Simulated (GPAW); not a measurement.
**Nb L₃ ELNES/XANES of NbRh3 (Pm-3m) from DFT**

Aim: the near-edge shape at the Nb L₃ edge of NbRh3 (Pm-3m), and what the core hole does to it.

Main program and level: GPAW 26.7.0; X-ray absorption from dipole matrix elements to empty bands, plane-wave PAW LDA.

## 1. The structure

It takes space group Pm-3m (No. 221, cubic). The conventional cell has a = 3.865 Å, b = 3.865 Å, c = 3.865 Å, α = 90.00°, β = 90.00°, γ = 90.00°. Nearest to Rh lie 8 Rh at 2.73 Å and 4 Nb at 2.73 Å. Nearest to Nb lie 12 Rh at 2.73 Å. Farther neighbours are not listed.

Coordinates:

```
Rh Nb
1.0
     3.86500    0.00000    0.00000
     0.00000    3.86500    0.00000
     0.00000    0.00000    3.86500
Rh Nb
3 1
Direct
  0.50000 0.50000 0.00000
  0.50000 0.00000 0.50000
  0.00000 0.50000 0.50000
  0.00000 0.00000 0.00000
```

## 2. Ground state of the crystal

A plain self-consistent run shows whether there is a gap, which decides the set-up of the core-hole run.

scf.py

```python
import numpy as np
from ase import Atoms
from ase.parallel import parprint, paropen
from gpaw import GPAW, PW, FermiDirac, Mixer, MixerDif, setup_paths
from gpaw.test import gen
setup_paths.insert(0, '.')
gen('Nb', name='nch2p', xcname='LDA', corehole=(2, 1, 0), write_xml=True)
from gpaw.mpi import world
world.barrier()

atoms = Atoms('Rh3Nb',
    cell=[[3.865, 0, 0],
     [0, 3.865, 0],
     [0, 0, 3.865]],
    scaled_positions=[[0.5, 0.5, 0],
     [0.5, 0, 0.5],
     [0, 0.5, 0.5],
     [0, 0, 0]],
    pbc=True)
atoms.calc = calc = GPAW(legacy_gpaw=True, mode=PW(430, force_complex_dtype=True), xc='LDA', setups={3: 'nch2p'},
    kpts={'size': (7, 7, 7), 'gamma': True}, occupations=FermiDirac(0.05),
    charge=0, mixer=Mixer(0.1, 5, 50), maxiter=150,
    convergence={'density': 0.0001, 'eigenstates': 1e-6}, txt='scf.txt')
energy = atoms.get_potential_energy() + calc.get_reference_energy()
ef = calc.get_fermi_level()
out = dict(energy=energy, fermi=ef, forces=atoms.get_forces().tolist())
parprint(f'all-electron energy {energy:.4f} eV, Fermi level {ef:.4f} eV')
ev = np.array([[calc.get_eigenvalues(k, s) for k in range(len(calc.get_ibz_k_points()))] for s in range(calc.get_number_of_spins())])
out['homo'], out['lumo'], out['counts'] = ev[ev < ef].max(), ev[ev > ef].min(), sorted(set((ev < ef).sum((0, 2)).tolist()))
out['filled'] = (ev[:, 0] < ef).sum(1).tolist()
import json
with paropen('out.json', 'w') as f:
    json.dump(out, f)
```

Started as:

```
OMP_NUM_THREADS=1 mpirun -n 4 gpaw python scf.py
```

Numbers of over 12 decimals in the logs are rounded to 6 here.

Output:

```text
Input parameters:
  convergence: {density: 0.0001,
                eigenstates: 1e-06}
  kpts: {gamma: True,
         size: (7, 7, 7)}
  maxiter: 150
  mixer: {backend: pulay,
          beta: 0.1,
          method: separate,
          nmaxold: 5,
          weight: 50}
  mode: {ecut: 430.0,
         force_complex_dtype: True,
         name: pw}
  occupations: {fixmagmom: False,
                name: fermi-dirac,
                width: 0.05}
  setups: {3: nch2p}

Initialize ...

[... PAW data sets ...]

Reference energy: -493822.920759  # eV

Spin-paired calculation

[... convergence settings ...]
Symmetries present (total): 48
  [... symmetry matrices ...]

343 k-points: 7 x 7 x 7 Monkhorst-Pack grid
20 k-points in the irreducible part of the Brillouin zone
       k-points in crystal coordinates                weights
   0:     0.00000000    0.00000000    0.00000000          1/343
   1:     0.14285714    0.00000000    0.00000000          6/343
   2:     0.14285714    0.14285714    0.00000000         12/343
   3:     0.14285714    0.14285714    0.14285714          8/343
   4:     0.28571429    0.00000000    0.00000000          6/343
   5:     0.28571429    0.14285714    0.00000000         24/343
   6:     0.28571429    0.14285714    0.14285714         24/343
   7:     0.28571429    0.28571429    0.00000000         12/343
   8:     0.28571429    0.28571429    0.14285714         24/343
   9:     0.28571429    0.28571429    0.28571429          8/343
          ...
  19:     0.42857143    0.42857143    0.42857143          8/343

Wave functions: Plane wave expansion
  Cutoff energy: 430.000 eV
  Number of coefficients (min, max): 1148, 1189
  Pulay-stress correction: 0.000000 eV/Ang^3 (de/decut=0.000000)
  Using FFTW library
  Wavefunction extrapolation:
    Improved wavefunction reuse through dual PAW basis

Occupation numbers: Fermi-Dirac:
  width: 0.0500  # eV

Eigensolver
   Davidson(niter=2)

Densities:
  Coarse grid: 20*20*20 grid
  Fine grid: 40*40*40 grid
  Total Charge: 0.000000

Density mixing:
  Method: separate
  Backend: pulay
  Linear mixing parameter: 0.1
  old densities: 5
  Width of damping distribution: 1.1
  Damping of long wavelength oscillations: 50

[... Hamiltonian set-up ...]
Number of atoms: 4
Number of atomic orbitals: 49
Number of bands in calculation: 39
Number of valence electrons: 58
Bands to converge: occupied

... initialized

Initializing position-dependent things.

Density initialized from atomic densities
Creating initial wave functions:
  39 bands from LCAO basis set

Positions:
   0 Rh     1.932500    1.932500    0.000000    ( 0.0000,  0.0000,  0.0000)
   1 Rh     1.932500    0.000000    1.932500    ( 0.0000,  0.0000,  0.0000)
   2 Rh     0.000000    1.932500    1.932500    ( 0.0000,  0.0000,  0.0000)
   3 Nb     0.000000    0.000000    0.000000    ( 0.0000,  0.0000,  0.0000)

Unit cell:
           periodic     x           y           z      points  spacing
  1. axis:    yes    3.865000    0.000000    0.000000    20     0.1933
  2. axis:    yes    0.000000    3.865000    0.000000    20     0.1933
  3. axis:    yes    0.000000    0.000000    3.865000    20     0.1933

  Lengths:   3.865000   3.865000   3.865000
  Angles:   90.000000  90.000000  90.000000

Effective grid spacing dv^(1/3) = 0.1932

iter:   1   -42.942616
iter:   2   -41.934351   -1.56  -1.25
iter:   3   -40.497716   -0.59  -1.32
iter:   4   -39.944704   -2.11  -1.73
iter:   5   -39.875153   -2.14  -2.07
iter:   6   -39.910680   -2.51  -2.31
iter:   7   -39.856782   -2.29  -2.14
iter:   8   -39.850756   -4.07  -2.61
iter:   9   -39.849928c  -4.30  -2.83
iter:  10   -39.849448c  -4.13  -3.08
iter:  11   -39.849426c  -5.52  -3.77
iter:  12   -39.849402c  -5.49  -3.85
iter:  13   -39.849426c  -5.99  -3.84
iter:  14   -39.849410c  -6.50c -3.95
iter:  15   -39.849400c  -6.39c -4.05c

Converged after 15 iterations.

Dipole moment: (-0.000000, -0.000000, -0.000000) |e|*Ang

Energy contributions relative to reference atoms: (reference = -493822.920759)

Kinetic:        -16.227747
Potential:       +2.865924
External:        +0.000000
XC:             -26.048503
Entropy (-ST):   -0.022797
Local:           -0.427674
SIC:             +0.000000
--------------------------
Free energy:    -39.860798
Extrapolated:   -39.849400

Showing only first 2 kpts
 Kpt  Band  Eigenvalues  Occupancy
  0    27     12.85381    0.00000
  0    28     12.85381    0.00000
  0    29     14.58170    0.00000
  0    30     14.58170    0.00000

  1    27     12.12231    0.03045
  1    28     12.85457    0.00000
  1    29     13.85432    0.00000
  1    30     14.37499    0.00000

Fermi level: 11.91384

No gap
No difference between direct/indirect transitions

Forces in eV/Ang:
  0 Rh    0.00000    0.00000    0.00000
  1 Rh    0.00000   -0.00000    0.00000
  2 Rh   -0.00000    0.00000    0.00000
  3 Nb    0.00000   -0.00000    0.00000
Scalar-relativistic atomic LDA calculation for Nb (Niobium, Z=41)
Core hole in 2p state (2p occupation: 6.0)
750 radial gridpoints.
|------------------------------------------------|
|------------------------------------------------|
[... the atom generator's iteration count ...]

Energy contributions:
-------------------------
Kinetic:    +3924.349006
XC:          -114.535043
Potential:  -7624.229369
-------------------------
Total:      -3814.415406

state      eigenvalue         ekin         rmax
-----------------------------------------------
1s^2.0 :  -689.722700   874.891815        0.024
2s^2.0 :   -96.519975   176.274523        0.133
2p^6.0 :   -86.298415   170.197354        0.106
3s^2.0 :   -16.082518    45.911930        0.396
3p^6.0 :   -12.733504    42.470449        0.390
3d^10.0:    -7.224835    37.188218        0.334
4s^2.0 :    -2.147256    10.085405        1.029
4p^6.0 :    -1.272113     8.016821        1.121
4d^4.0 :    -0.117890     3.241775        1.505
5s^1.0 :    -0.154075     1.064641        3.054
5p^0.0 :    -0.044881     0.493518        4.186
-----------------------------------------------
(units: Bohr and Hartree)

Generating PAW setup
Kinetic energy of the core from tauc = 3913.547698
Cutoffs:
rc(s)=2.500
rc(p)=2.500
rc(d)=2.350
rc(vbar)=2.410
rc(comp)=2.400
rc(nct)=2.500

Kinetic energy of the core states: 3842.045532
Charge: 0.0
Core electrons: 28.0
Valence electrons: 13.0
Pseudo-core charge: 0.000676
Shape function alpha=1.736
Pseudo-electron charge 7.240382
state    eigenvalue         norm
--------------------------------
4s(2) :    -2.147256     0.451572
5s(1) :    -0.154075     0.979287
4p(6) :    -1.272113     0.378028
5p(0) :    -0.044881     0.981254
4d(4) :    -0.117890     0.772277
*d    :     0.882110
--------------------------------

Diagonalizing with gridspacing h=0.050

state   all-electron     PAW
-------------------------------
4s:      -2.147256    -2.147715
4p:      -1.272113    -1.273042
4d:      -0.117890    -0.118306
*f:                    0.064407
-------------------------------
all-electron energy -493862.7702 eV, Fermi level 11.9138 eV
```

Elapsed: 7 s, on 4 MPI ranks of AMD EPYC 9R14 (Zen 4), shared host; peak memory 0.19 GiB.

The mesh shows no gap, so the system is treated as a metal and the core electron is put at the Fermi level (neutral cell).

## 3. Spectrum without a core hole, Nb atom 4

This cheap baseline ignores the attraction of the hole: it shows the absorber's empty states as they are in the ground state. The data set with a hole of occupation 0 only carries the core orbital.

The absorber has 12 Rh at 2.73 Å (cuboctahedral, site symmetry m-3m).

xas.py

```python
import numpy as np
from ase import Atoms
from ase.parallel import parprint, paropen
from gpaw import GPAW, PW, FermiDirac, Mixer, MixerDif, setup_paths
from gpaw.test import gen
setup_paths.insert(0, '.')
gen('Nb', name='nch2p', xcname='LDA', corehole=(2, 1, 0), write_xml=True)
from gpaw.mpi import world
world.barrier()

atoms = Atoms('Rh3Nb',
    cell=[[3.865, 0, 0],
     [0, 3.865, 0],
     [0, 0, 3.865]],
    scaled_positions=[[0.5, 0.5, 0],
     [0.5, 0, 0.5],
     [0, 0.5, 0.5],
     [0, 0, 0]],
    pbc=True)
atoms.calc = calc = GPAW(legacy_gpaw=True, mode=PW(430, force_complex_dtype=True), xc='LDA', setups={3: 'nch2p'},
    kpts={'size': (9, 9, 9), 'gamma': True}, occupations=FermiDirac(0.1),
    charge=0, mixer=Mixer(0.1, 5, 50), maxiter=150,
    convergence={'density': 0.0001, 'eigenstates': 1e-6}, txt='scf.txt')
energy = atoms.get_potential_energy() + calc.get_reference_energy()
ef = calc.get_fermi_level()
out = dict(energy=energy, fermi=ef, forces=atoms.get_forces().tolist())
parprint(f'all-electron energy {energy:.4f} eV, Fermi level {ef:.4f} eV')
ev = np.array([[calc.get_eigenvalues(k, s) for k in range(len(calc.get_ibz_k_points()))] for s in range(calc.get_number_of_spins())])
out['homo'], out['lumo'], out['counts'] = ev[ev < ef].max(), ev[ev > ef].min(), sorted(set((ev < ef).sum((0, 2)).tolist()))
out['filled'] = (ev[:, 0] < ef).sum(1).tolist()

from ase.units import Ha
from gpaw.xas import dipole_matrix_elements
nb = int(calc.get_number_of_electrons() / 2) + 58
top = nb
nscf = calc.fixed_density(kpts={'size': (7, 7, 7), 'gamma': True},
    convergence={'eigenstates': 1.0}, txt='nscf.txt')
nscf.diagonalize_full_hamiltonian(nbands=nb)
cell = atoms.cell.array
ops = [cell.T @ U.T @ np.linalg.inv(cell.T) for U in nscf.wfs.kd.symmetry.op_scc]
E = np.arange(-25, 34, 0.1)
fwhm = np.interp(E, [4, 25], [1.66, 3.5])
Y, X, zero, highest = 0, 0, 1e9, 1e9
for spin in range(nscf.get_number_of_spins()):
    wfs = nscf.wfs
    mine = wfs.bd.get_slice()  # this rank's bands
    A = dipole_matrix_elements(wfs.setups[3])
    eps = np.zeros((wfs.kd.nibzkpts, nb))
    d = np.zeros((3, A.shape[1], wfs.kd.nibzkpts, nb), complex)
    for kpt in wfs.kpt_u:
        if kpt.s == spin and 3 in kpt.P_ani:
            eps[kpt.k, mine] = kpt.eps_n * Ha
            d[:, :, kpt.k, mine] = (kpt.weight * wfs.nspins / 2) ** 0.5 * np.inner(A, kpt.P_ani[3])
    world.sum(eps)
    world.sum(d)
    T = np.einsum('amkn,bmkn->abkn', d, d.conj()).real
    T = sum(np.einsum('ai,ijkn,bj->abkn', R, T, R) for R in ops) / len(ops)
    empty = eps > ef
    zero, highest = min(zero, eps[empty].min()), min(highest, eps[:, top - 1].min())
    lines = [(eps, T, empty)] if spin == 0 else lines + [(eps, T, empty)]
for eps, T, empty in lines:
    f = np.einsum('aakn->akn', T).reshape(3, -1)
    x = eps.ravel() - zero
    w = np.interp(x, E, fwhm) / 2.35482
    g = np.exp(-0.5 * ((E[:, None] - x) / w) ** 2) / (w * (2 * np.pi) ** 0.5)
    Y = Y + (f * empty.ravel()) @ g.T
    X = X + (f * ~empty.ravel()) @ g.T
out.update(E=E.round(2).tolist(), xas=Y.tolist(), xes=X.tolist(), zero=zero, valid=highest - zero, nk=len(eps), nb=nb)
for i in range(0, len(E), 10):
    parprint(f'{E[i]:7.2f}', *(f'{v:10.3e}' for v in Y[:, i]))
import json
with paropen('out.json', 'w') as f:
    json.dump(out, f)
```

Started as:

```
OMP_NUM_THREADS=1 mpirun -n 4 gpaw python xas.py
```

Output:

```text
Input parameters:
  convergence: {density: 0.0001,
                eigenstates: 1e-06}
  kpts: {gamma: True,
         size: (9, 9, 9)}
  maxiter: 150
  mixer: {backend: pulay,
          beta: 0.1,
          method: separate,
          nmaxold: 5,
          weight: 50}
  mode: {ecut: 430.0,
         force_complex_dtype: True,
         name: pw}
  occupations: {fixmagmom: False,
                name: fermi-dirac,
[...]
*d    :     0.882110
--------------------------------

Diagonalizing with gridspacing h=0.050

state   all-electron     PAW
-------------------------------
4s:      -2.147256    -2.147715
4p:      -1.272113    -1.273042
4d:      -0.117890    -0.118306
*f:                    0.064407
-------------------------------
all-electron energy -493862.7721 eV, Fermi level 11.8978 eV
[...]
32.00  9.865e-06  9.865e-06  9.865e-06
  33.00  7.762e-06  7.762e-06  7.762e-06
[key lines of the parts left out:]
Converged after 15 iterations.
Dipole moment: (-0.000000, -0.000000, -0.000000) |e|*Ang
Free energy:    -39.891185
Fermi level: 11.89777
```

Run time: 18 s. Hardware: 4 MPI ranks; peak memory 0.36 GiB.

The Nb L₃ spectrum, Nb atom 4, no core hole (energy from the lowest empty level; intensity scaled to a mean of 1 over the first 20 eV):

| E (eV) | intensity |
| --- | --- |
| -2.0 | 0.00 |
| -1.0 | 0.05 |
| 0.0 | 0.66 |
| 1.0 | 2.94 |
| 2.0 | 3.79 |
| 3.0 | 2.21 |
| 4.0 | 0.98 |
| 5.0 | 0.85 |
| 6.0 | 0.85 |
| 7.0 | 0.56 |
| 8.0 | 0.42 |
| 9.0 | 0.52 |
| 10.0 | 0.59 |
| 11.0 | 0.48 |
| 12.0 | 0.43 |
| 13.0 | 0.51 |
| 14.0 | 0.67 |
| 15.0 | 0.84 |
| 16.0 | 0.89 |
| 17.0 | 0.76 |
| 18.0 | 0.57 |
| 19.0 | 0.43 |
| 20.0 | 0.41 |
| 21.0 | 0.49 |
| 22.0 | 0.55 |
| 23.0 | 0.52 |
| 24.0 | 0.43 |
| 25.0 | 0.38 |
| 26.0 | 0.40 |
| 27.0 | 0.49 |
| 28.0 | 0.60 |
| 29.0 | 0.70 |
| 30.0 | 0.73 |
| 31.0 | 0.64 |
| 32.0 | 0.51 |

Main maxima below 30 eV (height): 1.8 eV (3.91), 5.6 eV (0.91), 9.8 eV (0.60), 15.8 eV (0.89), 22.2 eV (0.55) and 29.8 eV (0.73). At an L edge the dipole rule selects empty d (and weakly s) states on the absorber, and the strong line at the onset measures the empty part of its d band.

The same matrix elements for filled bands give the Nb L₃ emission of Nb atom 4 (ground-state approximation; energy from the lowest empty level, largest value 1):

| E (eV) | emission |
| --- | --- |
| -24.00 | 0.00 |
| -23.25 | 0.00 |
| -22.50 | 0.00 |
| -21.75 | 0.00 |
| -21.00 | 0.00 |
| -20.25 | 0.00 |
| -19.50 | 0.00 |
| -18.75 | 0.00 |
| -18.00 | 0.00 |
| -17.25 | 0.00 |
| -16.50 | 0.00 |
| -15.75 | 0.00 |
| -15.00 | 0.00 |
| -14.25 | 0.00 |
| -13.50 | 0.00 |
| -12.75 | 0.00 |
| -12.00 | 0.00 |
| -11.25 | 0.00 |
| -10.50 | 0.00 |
| -9.75 | 0.00 |
| -9.00 | 0.00 |
| -8.25 | 0.00 |
| -7.50 | 0.01 |
| -6.75 | 0.07 |
| -6.00 | 0.28 |
| -5.25 | 0.62 |
| -4.50 | 0.76 |
| -3.75 | 0.73 |
| -3.00 | 0.83 |
| -2.25 | 0.99 |
| -1.50 | 0.92 |
| -0.75 | 0.67 |
| 0.00 | 0.32 |
| 0.75 | 0.07 |
| 1.50 | 0.01 |
| 2.25 | 0.00 |
| 3.00 | 0.00 |

Emission maxima: -2.0 eV (1.00).

## 4. Supercell without a hole, the energy reference

The photon energy needs a difference of total energies, so the cell and mesh of the coming hole run are first run without a hole.

scf.py: that of step 2 with these lines changed.

```diff
@@ -10,13 +10,17 @@
 
-atoms = Atoms('Rh3Nb',
-    cell=[[3.865, 0, 0],
-     [0, 3.865, 0],
-     [0, 0, 3.865]],
-    scaled_positions=[[0.5, 0.5, 0],
+atoms = Atoms('Rh6Nb2',
+    cell=[[3.865, 0, 3.865],
+     [0, 3.865, 3.865],
+     [-3.865, -3.865, 0]],
+    scaled_positions=[[0, 0, 0.5],
+     [0.5, 0.5, 0],
+     [0.5, 0, 0],
+     [0, 0.5, 0.5],
+     [0, 0.5, 0],
      [0.5, 0, 0.5],
-     [0, 0.5, 0.5],
-     [0, 0, 0]],
+     [0, 0, 0],
+     [0.5, 0.5, 0.5]],
     pbc=True)
-atoms.calc = calc = GPAW(legacy_gpaw=True, mode=PW(430, force_complex_dtype=True), xc='LDA', setups={3: 'nch2p'},
-    kpts={'size': (7, 7, 7), 'gamma': True}, occupations=FermiDirac(0.05),
+atoms.calc = calc = GPAW(legacy_gpaw=True, mode=PW(430, force_complex_dtype=True), xc='LDA', setups={6: 'nch2p'},
+    kpts={'size': (6, 6, 6), 'gamma': True}, occupations=FermiDirac(0.1),
     charge=0, mixer=Mixer(0.1, 5, 50), maxiter=150,
```

Started as:

```
OMP_NUM_THREADS=1 mpirun -n 4 gpaw python scf.py
```

Output:

```text
Input parameters:
  convergence: {density: 0.0001,
                eigenstates: 1e-06}
  kpts: {gamma: True,
         size: (6, 6, 6)}
  maxiter: 150
  mixer: {backend: pulay,
          beta: 0.1,
          method: separate,
          nmaxold: 5,
          weight: 50}
  mode: {ecut: 430.0,
         force_complex_dtype: True,
         name: pw}
  occupations: {fixmagmom: False,
                name: fermi-dirac,
[...]
5s(1) :    -0.154075     0.979287
4p(6) :    -1.272113     0.378028
5p(0) :    -0.044881     0.981254
4d(4) :    -0.117890     0.772277
*d    :     0.882110
--------------------------------

Diagonalizing with gridspacing h=0.050

state   all-electron     PAW
-------------------------------
4s:      -2.147256    -2.147715
4p:      -1.272113    -1.273042
4d:      -0.117890    -0.118306
*f:                    0.064407
-------------------------------
all-electron energy -987725.5364 eV, Fermi level 11.9188 eV
[key lines of the parts left out:]
Converged after 17 iterations.
Dipole moment: (0.000000, 0.000000, -0.000000) |e|*Ang
Free energy:    -79.778249
Fermi level: 11.91882
```

It took 20 s on 4 MPI ranks; peak memory 0.26 GiB.

Reference energy: -987725.536 eV with the cores included.

(Part 1 of 3 ends here.)

[Banner, clock and machine lines of the logs are left out without a mark of their own.]

[Logs are printed without paths, hosts, clocks, repeated set-up lines and the standing remarks that a program may print on its own settings, such as how far it seeks lower states.]

[Hosts, paths, dates, database ids (printed as entryN), source tags and the programs' standing remarks are cut or masked in the printed files.]

[Lists of maxima count a maximum above −3 eV only where it reaches 4 % of the highest in the window and stands out from its surroundings by 2 % of it (1.5 % where it reaches 55 %); shoulders and weaker maxima are passed over, and of the rest the first, up to two pre-edge ones and the few strongest are named.]
